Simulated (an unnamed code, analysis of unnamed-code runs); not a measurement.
# A hop of S in LaSF (P4/nmm), charge 0, part 2 of 4

Wanted: path and barrier of a jump of S in LaSF (P4/nmm) at charge 0. The case: V_S hop (4.1 Å), in a cell of 48 host atoms with 1 S taken out.

unnamed code; plane-wave PAW DFT, r2SCAN; nudged elastic band between two relaxed defect structures.

So far. Step 2 (Relaxation of the start point, charge 0): After 100 cycles the residual stands at 0.35, against 0.47 at cycle 51 and a least value of 0.054. The cap of 100 cycles in the input ended the loop.

**5. Nudged elastic band, charge 0**

5 movable images are laid between the ends on straight lines. Each image feels the true force across the path and a spring force along it. The highest image is set to climb to the top of the path.

This step: plane-wave PAW DFT, r2SCAN; nudged elastic band between two relaxed defect structures.

File q0.neb/input.yaml:

```yaml
crystal:
  lattice:
    - [8.10939414, 0.0, 0.0]
    - [0.0, 8.10939414, 0.0]
    - [0.0, 0.0, 13.94175398]
  atoms:
    - { symbol: La, position: [-0.00030833, 0.24984059, 0.37980822] }
    - { symbol: La, position: [0.24915733, -0.00068973, 0.11921813] }
    - { symbol: S, position: [0.25120303, 0.00134348, 0.3295609] }
    - { symbol: S, position: [-0.00032133, 0.24984602, 0.17351074] }
    - { symbol: F, position: [0.24548228, 0.24984524, 0.00034314] }
    - { symbol: F, position: [-0.0003212, -0.00197691, -0.00714527] }
    - { symbol: La, position: [-0.00031936, 0.24983757, 0.88162181] }
    - { symbol: La, position: [0.24035254, -0.0094772, 0.61160528] }
    - { symbol: S, position: [0.2614264, 0.01159452, 0.81908557] }
    - { symbol: S, position: [-0.00031796, 0.24985069, 0.67198384] }
    - { symbol: F, position: [0.26719263, 0.24983088, 0.51622497] }
    - { symbol: F, position: [-0.00031237, -0.00261372, 0.50087488] }
    - { symbol: La, position: [-0.00032356, 0.74983581, 0.37630152] }
    - { symbol: La, position: [0.24916426, 0.50035026, 0.11921528] }
    - { symbol: S, position: [0.25121679, 0.4983186, 0.32956503] }
    - { symbol: S, position: [-0.00031689, 0.74984576, 0.17073217] }
    - { symbol: F, position: [0.24787304, 0.74981768, -0.00715162] }
    - { symbol: F, position: [-0.00032106, 0.50165314, -0.00715431] }
    - { symbol: La, position: [-0.00031969, 0.74983297, 0.88462597] }
    - { symbol: La, position: [0.24035683, 0.50916015, 0.61159053] }
    - { symbol: S, position: [0.26145884, 0.48805128, 0.81906769] }
    - { symbol: S, position: [-0.00032285, 0.74984242, 0.67526776] }
    - { symbol: F, position: [0.24728346, 0.74984565, 0.50086384] }
    - { symbol: F, position: [-0.00031101, 0.50230377, 0.50086209] }
    - { symbol: La, position: [0.49968379, 0.2498326, 0.38220191] }
    - { symbol: La, position: [0.75021491, -0.00068969, 0.11921892] }
    - { symbol: S, position: [0.74817651, 0.00134698, 0.32956486] }
    - { symbol: S, position: [0.49968803, 0.24983096, 0.17103109] }
    - { symbol: F, position: [0.75388658, 0.24984595, 0.00033694] }
    - { symbol: F, position: [0.49967604, -0.0043713, 0.00033948] }
    - { symbol: La, position: [0.49968026, 0.24982762, 0.90167717] }
    - { symbol: La, position: [0.75901058, -0.00947599, 0.61160247] }
    - { symbol: S, position: [0.73791732, 0.01159473, 0.81908374] }
    - { symbol: F, position: [0.73217209, 0.24983553, 0.51622676] }
    - { symbol: F, position: [0.49968437, 0.01758733, 0.51630543] }
    - { symbol: La, position: [0.49967809, 0.74984768, 0.37977037] }
    - { symbol: La, position: [0.75020943, 0.50034933, 0.11921539] }
    - { symbol: S, position: [0.74816425, 0.4983173, 0.32956767] }
    - { symbol: S, position: [0.49968513, 0.7498332, 0.17350019] }
    - { symbol: F, position: [0.75149491, 0.74981924, -0.00715266] }
    - { symbol: F, position: [0.49967502, 0.50402832, 0.00033766] }
    - { symbol: La, position: [0.49968027, 0.74982407, 0.88161815] }
    - { symbol: La, position: [0.75900655, 0.50915738, 0.61158959] }
    - { symbol: S, position: [0.73788825, 0.48805565, 0.81906818] }
    - { symbol: S, position: [0.4996811, 0.7498545, 0.67196948] }
    - { symbol: F, position: [0.75208413, 0.74984269, 0.50086415] }
    - { symbol: F, position: [0.49968151, 0.48208025, 0.51631243] }
basis:
  ecutwfc: 500
  xc_grid: 2
hamiltonian:
  xc: r2scan
kpoints:
  mp_grid: { grid: [1, 1, 1] }
scf:
  occupations: { method: fermi_dirac, width: 0.01 }
  max_iter: 100
output:
  forces: true
neb:
  images: 5
  f_tol: 0.05
  climbing: true
  initial_path: linear
  max_iterations: 45
  order_check: false
  final_atoms:
    - { symbol: La, position: [-0.00076463, 0.24989919, 0.38220577] }
    - { symbol: La, position: [0.24974342, -0.0006524, 0.11919642] }
[... 4 atom lines left out ...]
    - { symbol: La, position: [-0.00074029, 0.24977573, 0.90166786] }
[... 2 atom lines left out ...]
    - { symbol: S, position: [-0.50071474, 0.24989566, 0.67198142] }
[... 1 atom line left out ...]
    - { symbol: F, position: [-0.00073469, 0.01799179, 0.51648878] }
[... 11 atom lines left out ...]
    - { symbol: F, position: [-0.00073663, 0.48193154, 0.51628215] }
[... 6 atom lines left out ...]
    - { symbol: La, position: [0.49926903, 0.24977585, 0.88162893] }
    - { symbol: La, position: [0.7399158, -0.00943659, 0.61160164] }
    - { symbol: S, position: [0.76103288, 0.01159879, 0.81904751] }
    - { symbol: F, position: [0.76657747, 0.24985299, 0.51610274] }
    - { symbol: F, position: [0.49925248, -0.00260768, 0.50088993] }
[... 7 atom lines left out ...]
    - { symbol: La, position: [0.73993149, 0.50917018, 0.61153974] }
    - { symbol: S, position: [0.76102353, 0.4880412, 0.81907489] }
[... 2 atom lines left out ...]
    - { symbol: F, position: [0.49926267, 0.50229072, 0.50087209] }
```

On the command line:

```sh
$ dft run input.yaml --threads 8 --pin off --max-ram 14131MiB --backend cpu --events-out ev --progress --plain --runs-dir out
```

Numbers of over 12 decimals in the logs are rounded to 6 here.

What it wrote:

```text
[...]
Warning: neb: disabling space-group detection — the band's intermediate images generally break the endpoint symmetry, so no spatial operation reduces the k-mesh or symmetrises the density, except that a semilocal band can use its path's symmetry ahead of [...]
Warning: between the path's two end points as given, atom 9 moves 4.058 Å, but a periodic copy of its final position lies 4.051 Å from its initial position (atoms with a nearer copy: 1). The path is placed between the positions as given. [...]
[...]
parallel-image band execution: 5 concurrent image workers
NEB image 0
Crystal: 47 atoms, lattice volume = 916.841 Å³
Basis set: ecut = 500 eV, 23179 PW (Γ), exchange–correlation on 120×120×216 points (8 copies of the dense FFT grid, shifted against one another)
Bands: 236, of which v1, the nominal top of the filled ones, is band 189 counted from 1 (188 counted from 0)
Symmetry: 1 space group operations
k-points: 1
[...]
SCF iter   1: F=-126891.146374 eV  HF=-126892.411303 eV  |F-HF|=1.26e0  |Δ(HF+E_count)|=         —  Δρ=1.11e-2  dr2=2.66e0  dr2_τ=6.80e-1  ethr=1.77e-3  ⟨swp⟩=8.0  Hψ=1055  notcnv=0  defer=17
[...]
SCF iter  11: F=-126892.844962 eV  HF=-126892.844962 eV  |F-HF|=3.03e-9  |Δ(HF+E_count)|=   1.58e-8  Δρ=1.21e-6  dr2=1.10e-8  dr2_τ=1.14e-9  ethr=2.65e-11  ⟨swp⟩=4.0  Hψ=791  notcnv=0
SCF 1 converged in 11 iterations: F = -126892.844962 eV  dr2 = 1.10e-8
[...]
NEB image 6
SCF iter   1: F=-126891.146816 eV  HF=-126892.411206 eV  |F-HF|=1.26e0  |Δ(HF+E_count)|=         —  Δρ=1.11e-2  dr2=2.66e0  dr2_τ=6.80e-1  ethr=1.77e-3  ⟨swp⟩=8.0  Hψ=1055  notcnv=0  defer=18
[...]
SCF iter  11: F=-126892.844933 eV  HF=-126892.844933 eV  |F-HF|=3.11e-9  |Δ(HF+E_count)|=   1.54e-8  Δρ=1.22e-6  dr2=1.11e-8  dr2_τ=1.15e-9  ethr=2.65e-11  ⟨swp⟩=4.0  Hψ=791  notcnv=0
SCF 2 converged in 11 iterations: F = -126892.844933 eV  dr2 = 1.11e-8
[...]
NEB end point (image 0): max|allowed force component| = 3.451e-3 eV/Å (the criterion of neb.relax_end_points is 1.000e-2)
NEB end point (image 6): max|allowed force component| = 5.560e-3 eV/Å (the criterion of neb.relax_end_points is 1.000e-2)
NEB image 1
SCF iter   1: F=-126889.690793 eV  HF=-126891.201372 eV  |F-HF|=1.51e0  |Δ(HF+E_count)|=         —  Δρ=1.12e-2  dr2=2.93e0  dr2_τ=6.91e-1  ethr=1.77e-3  ⟨swp⟩=7.0  Hψ=1079  notcnv=0  defer=11
[...]
SCF iter  11: F=-126891.569020 eV  HF=-126891.569020 eV  |F-HF|=1.26e-8  |Δ(HF+E_count)|=   3.45e-8  Δρ=2.17e-6  dr2=3.08e-8  dr2_τ=2.89e-9  ethr=2.65e-11  ⟨swp⟩=4.0  Hψ=806  notcnv=0
SCF 3 converged in 11 iterations: F = -126891.569020 eV  dr2 = 3.08e-8
NEB image 2
SCF iter   1: F=-126886.070677 eV  HF=-126887.652659 eV  |F-HF|=1.58e0  |Δ(HF+E_count)|=         —  Δρ=1.16e-2  dr2=3.07e0  dr2_τ=7.28e-1  ethr=1.77e-3  ⟨swp⟩=7.0  Hψ=1070  notcnv=0  defer=6
[...]
SCF iter  11: F=-126888.053970 eV  HF=-126888.053970 eV  |F-HF|=6.62e-9  |Δ(HF+E_count)|=   1.04e-8  Δρ=1.56e-6  dr2=2.22e-8  dr2_τ=1.93e-9  ethr=2.65e-11  ⟨swp⟩=5.0  Hψ=793  notcnv=0
SCF 4 converged in 11 iterations: F = -126888.053970 eV  dr2 = 2.22e-8
NEB image 3
SCF iter   1: F=-126883.587612 eV  HF=-126885.119841 eV  |F-HF|=1.53e0  |Δ(HF+E_count)|=         —  Δρ=1.20e-2  dr2=3.06e0  dr2_τ=7.66e-1  ethr=1.77e-3  ⟨swp⟩=7.0  Hψ=1041  notcnv=0  defer=23
[...]
SCF iter  11: F=-126885.584435 eV  HF=-126885.584435 eV  |F-HF|=1.02e-10  |Δ(HF+E_count)|=   7.01e-9  Δρ=1.64e-6  dr2=2.23e-8  dr2_τ=1.76e-9  ethr=2.65e-11  ⟨swp⟩=5.0  Hψ=858  notcnv=0
SCF 5 converged in 11 iterations: F = -126885.584435 eV  dr2 = 2.23e-8
NEB image 4
SCF iter   1: F=-126886.070875 eV  HF=-126887.652664 eV  |F-HF|=1.58e0  |Δ(HF+E_count)|=         —  Δρ=1.16e-2  dr2=3.07e0  dr2_τ=7.28e-1  ethr=1.77e-3  ⟨swp⟩=7.0  Hψ=1068  notcnv=0  defer=6
[...]
SCF iter  11: F=-126888.052361 eV  HF=-126888.052361 eV  |F-HF|=1.04e-8  |Δ(HF+E_count)|=   1.27e-8  Δρ=1.55e-6  dr2=2.51e-8  dr2_τ=1.80e-9  ethr=2.65e-11  ⟨swp⟩=5.0  Hψ=793  notcnv=0
SCF 6 converged in 11 iterations: F = -126888.052361 eV  dr2 = 2.51e-8
NEB image 5
SCF iter   1: F=-126889.690582 eV  HF=-126891.200577 eV  |F-HF|=1.51e0  |Δ(HF+E_count)|=         —  Δρ=1.12e-2  dr2=2.93e0  dr2_τ=6.91e-1  ethr=1.77e-3  ⟨swp⟩=7.0  Hψ=1077  notcnv=0  defer=11
[...]
SCF iter  11: F=-126891.568282 eV  HF=-126891.568282 eV  |F-HF|=1.43e-8  |Δ(HF+E_count)|=   3.69e-8  Δρ=2.25e-6  dr2=3.25e-8  dr2_τ=3.08e-9  ethr=2.65e-11  ⟨swp⟩=4.0  Hψ=791  notcnv=0
SCF 7 converged in 11 iterations: F = -126891.568282 eV  dr2 = 3.25e-8
NEB iter   1: max|band force component| = 7.898e0 eV/Å  barrier→ = 7.2605 eV  barrier← = 7.2605 eV  Δτ_max = 0.2000 Å  (77 SCF iters)
NEB image 1
[...]
SCF iter  11: F=-126891.163302 eV  HF=-126891.163302 eV  |F-HF|=1.13e-8  |Δ(HF+E_count)|=   8.37e-8  Δρ=2.01e-6  dr2=3.36e-8  dr2_τ=2.33e-9  ethr=2.65e-11  ⟨swp⟩=4.0  Hψ=791  notcnv=0
SCF 8 converged in 11 iterations: F = -126891.163302 eV  dr2 = 3.36e-8
NEB image 2
[...]
SCF iter  11: F=-126888.852009 eV  HF=-126888.852010 eV  |F-HF|=4.66e-8  |Δ(HF+E_count)|=   1.04e-7  Δρ=3.60e-6  dr2=8.83e-8  dr2_τ=6.88e-9  ethr=2.65e-11  ⟨swp⟩=4.0  Hψ=806  notcnv=0
SCF 9 converged in 11 iterations: F = -126888.852009 eV  dr2 = 8.83e-8
NEB image 3
[...]
SCF iter  11: F=-126887.533878 eV  HF=-126887.533878 eV  |F-HF|=3.68e-8  |Δ(HF+E_count)|=   8.96e-8  Δρ=2.96e-6  dr2=6.20e-8  dr2_τ=4.93e-9  ethr=2.65e-11  ⟨swp⟩=4.0  Hψ=807  notcnv=0
SCF 10 converged in 11 iterations: F = -126887.533878 eV  dr2 = 6.20e-8
NEB image 4
[...]
SCF iter  11: F=-126888.851219 eV  HF=-126888.851219 eV  |F-HF|=4.64e-8  |Δ(HF+E_count)|=   1.04e-7  Δρ=3.60e-6  dr2=8.81e-8  dr2_τ=6.86e-9  ethr=2.65e-11  ⟨swp⟩=4.0  Hψ=806  notcnv=0
SCF 11 converged in 11 iterations: F = -126888.851219 eV  dr2 = 8.81e-8
NEB image 5
[...]
SCF iter  11: F=-126891.161783 eV  HF=-126891.161783 eV  |F-HF|=8.56e-9  |Δ(HF+E_count)|=   8.69e-8  Δρ=1.91e-6  dr2=3.16e-8  dr2_τ=2.09e-9  ethr=2.65e-11  ⟨swp⟩=4.0  Hψ=791  notcnv=0
SCF 12 converged in 11 iterations: F = -126891.161783 eV  dr2 = 3.16e-8
NEB iter   2: max|band force component| = 3.473e0 eV/Å  barrier→ = 5.3111 eV  barrier← = 5.3111 eV  Δτ_max = 0.2000 Å  (55 SCF iters)
NEB image 1
[...]
NEB iter   5: max|band force component| = 1.812e-1 eV/Å  barrier→ = 2.5438 eV  barrier← = 2.5438 eV  CI = image 3  Δτ_max = 0.0445 Å  (43 SCF iters)
[...]
NEB iter   6: max|band force component| = 1.142e-1 eV/Å  barrier→ = 2.5216 eV  barrier← = 2.5216 eV  CI = image 3  Δτ_max = 0.0723 Å  (40 SCF iters)
[...]
NEB iter   7: max|band force component| = 5.164e-2 eV/Å  barrier→ = 2.5098 eV  barrier← = 2.5098 eV  CI = image 3  Δτ_max = 0.0170 Å  (41 SCF iters)
NEB image 1
[...]
SCF iter   7: F=-126892.205369 eV  HF=-126892.205369 eV  |F-HF|=1.78e-8  |Δ(HF+E_count)|=   1.50e-8  Δρ=2.30e-6  dr2=3.47e-8  dr2_τ=3.10e-9  ethr=2.65e-11  ⟨swp⟩=4.0  Hψ=791  notcnv=0
SCF 38 converged in 7 iterations: F = -126892.205369 eV  dr2 = 3.47e-8
NEB image 2
[...]
SCF iter   7: F=-126890.940165 eV  HF=-126890.940165 eV  |F-HF|=2.83e-8  |Δ(HF+E_count)|=   3.08e-8  Δρ=2.86e-6  dr2=5.49e-8  dr2_τ=4.95e-9  ethr=2.65e-11  ⟨swp⟩=5.0  Hψ=808  notcnv=0
SCF 39 converged in 7 iterations: F = -126890.940165 eV  dr2 = 5.49e-8
NEB image 3
[...]
SCF iter   7: F=-126890.336299 eV  HF=-126890.336299 eV  |F-HF|=1.52e-8  |Δ(HF+E_count)|=   5.43e-8  Δρ=1.81e-6  dr2=3.53e-8  dr2_τ=2.29e-9  ethr=2.65e-11  ⟨swp⟩=4.0  Hψ=807  notcnv=0
SCF 40 converged in 7 iterations: F = -126890.336299 eV  dr2 = 3.53e-8
NEB image 4
[...]
SCF iter   7: F=-126890.939954 eV  HF=-126890.939954 eV  |F-HF|=2.91e-8  |Δ(HF+E_count)|=   3.08e-8  Δρ=2.91e-6  dr2=5.62e-8  dr2_τ=5.09e-9  ethr=2.65e-11  ⟨swp⟩=5.0  Hψ=808  notcnv=0
SCF 41 converged in 7 iterations: F = -126890.939954 eV  dr2 = 5.62e-8
NEB image 5
[...]
SCF iter   7: F=-126892.204733 eV  HF=-126892.204733 eV  |F-HF|=1.72e-8  |Δ(HF+E_count)|=   1.45e-8  Δρ=2.28e-6  dr2=3.44e-8  dr2_τ=3.08e-9  ethr=2.65e-11  ⟨swp⟩=4.0  Hψ=791  notcnv=0
SCF 42 converged in 7 iterations: F = -126892.204733 eV  dr2 = 3.44e-8
NEB image 1
[...]
NEB image 2
[...]
NEB image 4
[...]
NEB image 5
[...]
NEB image 3
[...]
NEB iter   8: max|band force component| = 3.145e-2 eV/Å  barrier→ = 2.5087 eV  barrier← = 2.5086 eV  CI = image 3  Δτ_max = 0.0000 Å  (35 SCF iters)
NEB image 3
[...]
SCF iter   2: F=-126890.336299 eV  HF=-126890.336299 eV  |F-HF|=1.53e-9  |Δ(HF+E_count)|=  6.98e-10  Δρ=7.33e-7  dr2=7.22e-9  dr2_τ=3.52e-10  ethr=9.33e-12  ⟨swp⟩=4.0  Hψ=789  notcnv=0
SCF 43 converged in 2 iterations: F = -126890.336299 eV  dr2 = 7.22e-9
[...]
SCF converged after 2 iterations
Free energy (F): -126890.336299 eV
[...]
Internal energy: -126890.336299 eV  (E = F + TS)
E sigma→0 (E₀):  -126890.336299 eV
Fermi energy:    10.943704 eV
[...]
--- Forces (eV/Å), atoms counted from 1 ---
  atom   1  La    -0.02236617     0.00008787     0.01947526
  atom   2  La    -0.00003294    -0.03142593     0.00351875
  [... 4 atoms left out ...]
  atom   7  La    -0.00951159     0.00012994    -0.02352198
  [... 2 atoms left out ...]
  atom  10  S      0.00003364    -0.00006794     0.00668495
  [... 13 atoms left out ...]
  atom  24  F      0.01458900    -0.00004198    -0.00261574
  [... 7 atoms left out ...]
  atom  32  La     0.00029235     0.01311053     0.00124902
  atom  33  S      0.00000035    -0.00788972     0.00083106
  atom  34  F     -0.00060236    -0.00004410    -0.00264720
  atom  35  F     -0.01444833     0.00016748    -0.00284156
  [... 7 atoms left out ...]
  atom  43  La     0.00029187    -0.01297123     0.00119115
  atom  44  S     -0.00000417     0.00788656     0.00071768
  [... 2 atoms left out ...]
  atom  47  F     -0.01447074    -0.00017159    -0.00281150
  max |Σ_I F_I| component: 9.41e-3 eV/Å
--- Band table (eV) ---
[...]
this run last wrote the band of iteration 8 to <dir>
--- NEB band (7 images, 8 band iterations, 385 SCF iterations) ---
  forward barrier  = 2.508663 eV
  backward barrier = 2.508634 eV
  lagrangian_above_aufbau_ev (what the smearing adds, to first order; not taken off the barriers): saddle image -0.000000 eV, end points -0.000000 and -0.000000 eV
  climbing image's point = of an order that was not read
  energies are F+E_penalty+E_count in eV, relative to image 0
  image     s (Å)  Δ vs image 0  max|band force component| (eV/Å)
      0    0.0000      0.000000                                 —
      1    0.8264      0.639593                          2.644e-2
      2    1.6528      1.904797                          3.141e-2
  *   3    2.4791      2.508663                          3.143e-2
      4    3.3052      1.905008                          3.145e-2
      5    4.1313      0.640229                          2.654e-2
      6    4.9575      0.000029                                 —
  climbing-image geometry (image 3):
  cell:  # Å, volume = 916.8414 Å³
    - [8.10939414, 0.0, 0.0]
    - [0.0, 8.10939414, 0.0]
    - [0.0, 0.0, 13.94175398]
  atoms:
    - { symbol: La, position: [-0.007635, 0.249841, 0.376767] }
    - { symbol: La, position: [0.249458, 0.003639, 0.117574] }
    - { symbol: S, position: [0.249465, 0.004963, 0.331243] }
    - { symbol: S, position: [-0.001866, 0.249840, 0.170341] }
    - { symbol: F, position: [0.249458, 0.249837, -0.004513] }
    - { symbol: F, position: [0.007771, 0.002348, -0.004076] }
    - { symbol: La, position: [-0.010288, 0.249837, 0.886917] }
    - { symbol: La, position: [0.249474, -0.018933, 0.607729] }
    - { symbol: S, position: [0.249469, 0.026232, 0.808514] }
    - { symbol: S, position: [-0.250536, 0.249840, 0.718320] }
    - { symbol: F, position: [0.249523, 0.249840, 0.545192] }
    - { symbol: F, position: [6.745904816833189e-5, 0.019911, 0.510845] }
    - { symbol: La, position: [0.000255, 0.749843, 0.371567] }
    - { symbol: La, position: [0.249458, 0.496041, 0.117575] }
    - { symbol: S, position: [0.249465, 0.494717, 0.331242] }
    - { symbol: S, position: [0.004486, 0.749840, 0.170082] }
    - { symbol: F, position: [0.249455, 0.749838, -0.007256] }
    - { symbol: F, position: [0.007772, 0.497329, -0.004076] }
    - { symbol: La, position: [0.002631, 0.749839, 0.885076] }
    - { symbol: La, position: [0.249474, 0.518610, 0.607732] }
    - { symbol: S, position: [0.249469, 0.473445, 0.808516] }
    - { symbol: S, position: [0.003381, 0.749839, 0.670432] }
    - { symbol: F, position: [0.249461, 0.749837, 0.497110] }
    - { symbol: F, position: [6.72560448485749e-5, 0.479767, 0.510846] }
    - { symbol: La, position: [0.506567, 0.249840, 0.376771] }
    - { symbol: La, position: [0.749458, -0.002648, 0.116333] }
    - { symbol: S, position: [0.749470, -0.001610, 0.324722] }
    - { symbol: S, position: [0.500792, 0.249840, 0.170343] }
    - { symbol: F, position: [0.749459, 0.249838, -0.002575] }
    - { symbol: F, position: [0.491138, 0.002350, -0.004074] }
    - { symbol: La, position: [0.509214, 0.249837, 0.886917] }
    - { symbol: La, position: [0.749465, -0.018558, 0.607243] }
    - { symbol: S, position: [0.749463, -0.034490, 0.834377] }
    - { symbol: F, position: [0.749455, 0.249839, 0.502545] }
    - { symbol: F, position: [0.498870, 0.019855, 0.510832] }
    - { symbol: La, position: [0.498683, 0.749841, 0.371572] }
    - { symbol: La, position: [0.749458, 0.502327, 0.116333] }
    - { symbol: S, position: [0.749470, 0.501291, 0.324722] }
    - { symbol: S, position: [0.494433, 0.749840, 0.170086] }
    - { symbol: F, position: [0.749450, 0.749839, 0.010254] }
    - { symbol: F, position: [0.491139, 0.497327, -0.004074] }
    - { symbol: La, position: [0.496289, 0.749839, 0.885078] }
    - { symbol: La, position: [0.749465, 0.518234, 0.607242] }
    - { symbol: S, position: [0.749463, 0.534168, 0.834379] }
    - { symbol: S, position: [0.495551, 0.749839, 0.670437] }
    - { symbol: F, position: [0.749472, 0.749839, 0.490759] }
    - { symbol: F, position: [0.498870, 0.479826, 0.510832] }
```

Elapsed: 15 min, on 8 threads of Arm Neoverse N1, shared host; peak memory 6 GiB; 75 min of CPU time.

Images along the path:

```tsv
image	path (Å)	energy (eV)	S10: x, y, z (Å)
0	0.000	0.0000	-0.003, 2.026, 9.369
1	0.826	0.6396	-0.564, 2.026, 9.578
2	1.653	1.9048	-1.255, 2.026, 9.850
3	2.479	2.5087	-2.032, 2.026, 10.015
4	3.305	1.9050	-2.808, 2.026, 9.850
5	4.131	0.6402	-3.499, 2.026, 9.578
6	4.957	0.0000	-4.060, 2.027, 9.369
```

Read from the output:

```yaml
free_energy: -126890.3363 eV
barrier_forward: 2.509 eV
barrier_backward: 2.509 eV
end_less_start: 2.88e-5 eV
hop_length: 4.058 Å
```

Track of the atom that was set to move:

```tsv
image	x (Å)	y (Å)	z (Å)	nearest neighbour	distance (Å)
0	-0.003	2.026	9.369	La	2.923
1	-0.564	2.026	9.578	La	2.787
2	-1.255	2.026	9.85	La	2.681
3	-2.032	2.026	10.02	La	2.671
4	-2.808	2.026	9.85	La	2.681
5	-3.499	2.026	9.578	La	2.787
6	-4.06	2.027	9.369	La	2.923
```

The band met its tolerance of 0.05 eV/Å after 8 iterations, with image 3 on top (the start counts as 0). S10, which moves farthest between the ends, has 5 La at 2.92 to 2.99 Å and 4 F at 3.07 to 3.14 Å nearest at the start and 4 La at 2.67 to 3.05 Å, 2 S at 2.82 Å and 1 F at 3.01 Å at the top.

(Part 2 of 4 ends here.)

[Logs are printed without paths, hosts, clocks, repeated set-up lines and the standing remarks that a program may print on its own settings, such as how far it seeks lower states.]

[Hosts, paths, dates, database ids (printed as entryN), source tags and the programs' standing remarks are cut or masked in the printed files.]
